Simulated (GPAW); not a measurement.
Consider CsI (Fm-3m).

```cif
data_structure
_symmetry_space_group_name_H-M 'P 1'
_symmetry_Int_Tables_number 1
_cell_length_a 5.5226
_cell_length_b 5.5226
_cell_length_c 5.5226
_cell_angle_alpha 60.000
_cell_angle_beta 60.000
_cell_angle_gamma 60.000
_cell_volume 119.10
loop_
_atom_site_label
_atom_site_type_symbol
_atom_site_fract_x
_atom_site_fract_y
_atom_site_fract_z
_atom_site_occupancy
Cs1 Cs 0.00000 0.00000 0.00000 1
I2 I 0.50000 0.50000 0.50000 1
```

Absorber: atom 2, with 6 Cs at 3.91 Å (octahedral, site symmetry m-3m). Method: GPAW, LDA, full core hole (charged cell), 2-atom cell with 5.5 Å between holes, 4×4×4 k points, dipole transitions, Gaussian full width 10.6 eV.

Q: Where do the maxima of the I K edge fall?

Main maxima up to 27 eV above the zero (height): 24.0 eV (1.21). A K edge sees empty p states on the absorber. 

The I K spectrum (energy from the lowest empty level; intensity scaled to a mean of 1 over the first 20 eV):

```csv
E (eV),intensity
-2.0,0.28
-1.4,0.33
-0.8,0.38
-0.2,0.44
0.4,0.50
1.0,0.56
1.6,0.62
2.2,0.68
2.8,0.74
3.4,0.80
4.0,0.85
4.6,0.89
5.2,0.93
5.8,0.97
6.4,1.00
7.0,1.02
7.6,1.04
8.2,1.06
8.8,1.07
9.4,1.08
10.0,1.09
10.6,1.09
11.2,1.10
11.8,1.10
12.4,1.11
13.0,1.11
13.6,1.12
14.2,1.12
14.8,1.13
15.4,1.13
16.0,1.14
16.6,1.14
17.2,1.15
17.8,1.15
18.4,1.16
19.0,1.17
19.6,1.17
20.2,1.18
20.8,1.19
21.4,1.19
22.0,1.20
22.6,1.20
23.2,1.20
23.8,1.21
24.4,1.21
25.0,1.20
25.6,1.20
26.2,1.20
26.8,1.19
27.4,1.18
28.0,1.17
28.6,1.17
29.2,1.16
29.8,1.15
30.4,1.14
31.0,1.13
31.6,1.13
```

The script folds with a Gaussian, whereas the core hole's own line is a Lorentzian, so the onset is too steep and the first peak too high. The holes are only 5.5 Å apart, so the shape is probably not converged with cell size; no larger cell was run here. Lifetime broadening is put in by hand, and intensities beyond about 20 eV depend on it and on the partial waves. The structure is a computed Materials Project entry and may be a hypothetical form.

Wall times of the underlying runs (GPAW, LDA, CsI, 2 atoms, cutoff 430 eV), all on 2 MPI ranks of Arm Neoverse V2, shared host:

| run | k-mesh | spectrum's k-mesh | empty bands | core hole | wall time |
| --- | --- | --- | --- | --- | --- |
| SCF | 6×6×6 | – | – | – | 7.1 s |
| core-level spectrum | 4×4×4 | 4×4×4 | 74 | FCH | 18 s |

[Banner, clock and machine lines of the logs are left out without a mark of their own.]

[Logs are printed without paths, hosts, clocks, repeated set-up lines and the standing remarks that a program may print on its own settings, such as how far it seeks lower states.]

[Hosts, paths, dates, database ids (printed as entryN), source tags and the programs' standing remarks are cut or masked in the printed files.]

[Lists of maxima count a maximum above −3 eV only where it reaches 4 % of the highest in the window and stands out from its surroundings by 2 % of it (1.5 % where it reaches 55 %); shoulders and weaker maxima are passed over, and of the rest the first, up to two pre-edge ones and the few strongest are named.]
